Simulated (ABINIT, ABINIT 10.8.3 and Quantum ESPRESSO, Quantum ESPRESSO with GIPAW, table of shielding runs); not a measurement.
**RbCl in space group Pm-3m: GIPAW and the converse approach side by side**

Wanted: shieldings of RbCl in space group Pm-3m from two unrelated programs, to see how far they agree.

Program: ABINIT 10.8.3 and Quantum ESPRESSO with GIPAW. Level of theory: DFT, plane-wave PAW; levels as the steps name them. Results are calculated unless marked as measured.

Most raw output is cut from this account.

## (1) The structure

It takes space group Pm-3m (No. 221, cubic). Conventional cell: a = 3.740 Å, b = 3.740 Å, c = 3.740 Å, α = 90.00°, β = 90.00°, γ = 90.00°. Rb has 8 Cl at 3.24 Å nearest. Nearest to Cl lie 8 Rb at 3.24 Å. Farther neighbours and most contacts between anions are not listed.

## (2) GIPAW: ground state

GIPAW goes first: it uses the crystal's symmetry and gives all sites in one run.

A patched development version of Quantum ESPRESSO; PAW files made with ld1.x from the pslibrary 1.0.0 recipes.

scf.in reads:

```
&control
  calculation = 'scf'
  prefix = 'x'
  outdir = './tmp/'
  pseudo_dir = './'
/
&system
  ibrav = 0
  nat = 2
  ntyp = 2
  ecutwfc = 55
  ecutrho = 330
  nbnd = 10
/
&electrons
  conv_thr = 1.0d-10
  mixing_beta = 0.7
  electron_maxstep = 100
/
ATOMIC_SPECIES
  Rb 85.468 Rb.pbe-spn-kjpaw_psl.1.0.0-gipaw.UPF
  Cl 35.450 Cl.pbe-n-kjpaw_psl.1.0.0-gipaw.UPF
CELL_PARAMETERS angstrom
  3.74000000 0.00000000 0.00000000
  0.00000000 3.74000000 0.00000000
  0.00000000 0.00000000 3.74000000
ATOMIC_POSITIONS crystal
  Rb 0.00000000 0.00000000 0.00000000
  Cl 0.50000000 0.50000000 0.50000000
K_POINTS automatic
  7 7 7 0 0 0
```

Run with:

```bash
$ mpirun -np 8 pw.x -nk 8 -in scf.in > scf.out
```

It took 7.3 s on 8 MPI ranks of Arm Neoverse N1, shared host; peak memory 0.7 GiB; 58 s of CPU time.

## (3) GIPAW: response

nmr.in reads:

```
&inputgipaw
  job = 'nmr'
  prefix = 'x'
  tmp_dir = './tmp/'
  restart_mode = 'from_scratch'
  verbosity = 'low'
  q_gipaw = 0.01
  spline_ps = .true.
  conv_threshold = 1.0d-11
  use_nmr_macroscopic_shape = .false.
  pawproj(1) = .true.
  pawproj(2) = .true.
/
```

Run with:

```bash
$ mpirun -np 8 gipaw.x -in nmr.in > nmr.out
```

Wall time 39 s (8 MPI ranks); peak memory 0.51 GiB; 5.2 min of CPU time.

## (4) Converse method: dipole on Rb1; PBE, zora 0, 25 Ha, 6×6×6 (shifted)

A nuclear dipole of one atomic unit is put on one atom. The ground state with the dipole is followed by the k-derivatives of the wave functions, and the induced orbital moment, with its sign turned, is the shielding tensor applied to the dipole's direction; the site's symmetry gives the rest. The dipole breaks time reversal, so the whole zone is sampled. JTH 2.0 datasets hold the cores' Lamb term.

run.abi reads:

```
ndtset 2
acell 3*1.0 Angstrom
rprim
  3.74000000 0.00000000 0.00000000
  0.00000000 3.74000000 0.00000000
  0.00000000 0.00000000 3.74000000
natom 2
ntypat 2
znucl 37 17
typat 1 2
xred
  0.00000000 0.00000000 0.00000000
  0.50000000 0.50000000 0.50000000
pseudos "Rb_PBE_JTH.xml, Cl_PBE_JTH.xml"
ecut 25
pawecutdg 50
pawovlp -1
kptopt 3
ngkpt 6 6 6
nshiftk 1
shiftk 0.5 0.5 0.5
nband 8
occopt 1
nsym 1
symmorphi 0
istwfk *1
chkprim 0
chksymbreak 0
chksymtnons 0
optforces 0
optstress 0
pawcpxocc 2
usexcnhat 0
paral_atom 0
paral_kgb 0
prtden 0
prteig 0
prtebands 0
prtgsr 0
natnd 1
iatnd 1
atndlist 1 0 0
tolvrs1 1d-11
nstep1 50
rfddk2 1
rfdir2 1 1 1
iscf2 -3
getwfk2 -1
orbmag2 2
tolwfr2 1d-18
nstep2 30
prtwf2 0
```

Run with:

```bash
$ abinit run.abi > log
```

Along the dipole the shielding is 2946.9 ppm. The Chern vector, which should vanish, has length 9.4e-09.

## (5) Converse method: dipole on Rb1; PBE, zora 0, 25 Ha, 4×4×4 (shifted)

Against the first converse run the mesh is changed, to see how fast the orbital moment converges.

Changes to run.abi since step 4:

```diff
@@ -18,3 +18,3 @@
 kptopt 3
-ngkpt 6 6 6
+ngkpt 4 4 4
 nshiftk 1
```

Run with:

```bash
$ abinit run.abi > log
```

Along the dipole the shielding is 2951.1 ppm. The Chern vector, which should vanish, has length 1.7e-07.

## (6) Converse method: dipole on Rb1; LDA, zora 0, 25 Ha, 4×4×4 (shifted)

Against the PBE run at zora 0 on the same mesh, the functional is changed.

Changes to run.abi since step 5:

```diff
@@ -13,3 +13,3 @@
   0.50000000 0.50000000 0.50000000
-pseudos "Rb_PBE_JTH.xml, Cl_PBE_JTH.xml"
+pseudos "Rb_LDA_JTH.xml, Cl_LDA_JTH.xml"
 ecut 25
```

Run with:

```bash
$ abinit run.abi > log
```

Along the dipole the shielding is 2890.3 ppm. The Chern vector, which should vanish, has length 2.6e-07. In mesh series on salts like this, lengths over 2.5e-7 went with errors from several ppm on light ions to many hundreds on heavy ones, so the run counts as not converged.

## (7) Cost against result

The runs with the dipole on the other atom differ from those above in iatnd alone.

```tsv
level	dipole on	shielding along it (ppm)	Chern vector
PBE, zora 0, 25 Ha, 6×6×6 (shifted)	Rb1	2946.9	9.4e-09
PBE, zora 0, 25 Ha, 6×6×6 (shifted)	Cl2	799.3	3.3e-08
PBE, zora 0, 25 Ha, 4×4×4 (shifted)	Rb1	2951.1	1.7e-07
PBE, zora 0, 25 Ha, 4×4×4 (shifted)	Cl2	818.5	4.7e-07
LDA, zora 0, 25 Ha, 4×4×4 (shifted)	Rb1	2890.3	2.6e-07
LDA, zora 0, 25 Ha, 4×4×4 (shifted)	Cl2	775.3	7.1e-07
```

Isotropic shieldings in ppm, all without the macroscopic shape term. Core time is summed over the runs of a row, on shared hosts.

```tsv
method	functional	relativity	cutoff	mesh	core time	σ Rb1	σ Cl2
GIPAW	PBE	scalar	55 Ry	7×7×7	6.2 min	2961.7	789.6
converse	PBE	zora 0	25 Ha	6×6×6, shifted	-	2946.9	799.3
converse (too coarse for a site)	PBE	zora 0	25 Ha	4×4×4, shifted	-	2951.1	818.5
converse (too coarse for a site)	LDA	zora 0	25 Ha	4×4×4, shifted	-	2890.3	775.3
```

## (8) Results

```
σ_iso of 87Rb (Rb1), GIPAW            : 2961.7 ppm
σ_iso of 87Rb (Rb1), converse, zora 0 : 2946.9 ppm
σ_iso of 35Cl (Cl2), GIPAW            : 789.6 ppm
σ_iso of 35Cl (Cl2), converse, zora 0 : 799.3 ppm
```

In words: Without spin-orbit coupling the converse values lie -14.7 ppm (Rb1) and +9.6 ppm (Cl2) from GIPAW's. From mesh 4×4×4, shifted to 6×6×6, shifted the converse values move by -4.2 ppm (Rb1) and -19.2 ppm (Cl2). LDA in place of PBE moves Rb1 by -60.8 ppm and Cl2 by -43.2 ppm. The mesh is too coarse for a site at least, so part of that may be mesh error. This build of gipaw.x prints that it isn't audited and that its numbers are no references by themselves. GIPAW's mesh and the cutoffs were not varied. Atoms are fixed at the given structure, with no thermal motion. The shape term of a sphere, left out, would add about 11 ppm to every shielding, by GIPAW's valence susceptibility. The CsCl type is a high-pressure form for this salt, here at the volume of its database entry.

[Logs are printed without paths, hosts, clocks, repeated set-up lines and the standing remarks that a program may print on its own settings, such as how far it seeks lower states.]

[Hosts, paths, dates, database ids (printed as entryN), source tags and the programs' standing remarks are cut or masked in the printed files.]

[This study's Quantum ESPRESSO runs used a patched development version (8.0dev).]
